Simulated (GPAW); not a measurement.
Planning a run of GPAW 26.7.0 on Diamond (Fd-3m, 2 atoms a cell). The input:

```python
import json
import numpy as np
from gpaw.mpi import world
from gpaw.response.g0w0 import G0W0

gw = G0W0('full.gpw',
    filename='gw',
    kpts=[0, 12],
    bands=(2, 6),
    ecut=105,
    nbands=27,
    integrate_gamma='WS',
    ppa=True,
    xc='rALDA',
    fxc_mode='GWG')
gw.calculate()
res = {mode: {k: v for k, v in r.items() if k != 'sigma_eskwn'}
       for mode, r in gw.all_results.items()}

if world.rank == 0:
    with open('result.json', 'w') as f:
        json.dump(res, f, default=lambda x: x.tolist())
```

```sh
mpirun -n 12 gpaw python run.py
```

The stored states that it reads are on a 8×8×8 mesh. The structure is cubic, space group Fd-3m (No. 227). The conventional cell has a = 3.567 Å, b = 3.567 Å, c = 3.567 Å, α = 90.00°, β = 90.00°, γ = 90.00°. Nearest to C lie 4 C at 1.54 Å.

**Question.** Estimate wall time and host memory on 12 MPI ranks of Arm Neoverse V1, shared host.

It took 48 s; on shared hardware allow 24 s to 96 s. Peak host memory was 2.3 GiB.

The screening grows as filled bands × empty bands × pairs of k points, times the square of the screening basis for the matrix.

[Paths, hosts, dates, memory and timing lines, banners, echoed tables and standing remarks are left out of the program output.]

[Logs are printed without paths, hosts, clocks, repeated set-up lines and the standing remarks that a program may print on its own settings, such as how far it seeks lower states.]

[Runs of the session that timed out or met a known fault of the program may be left out.]

[Hosts, paths, dates, database ids (printed as entryN), source tags and the programs' standing remarks are cut or masked in the printed files.]
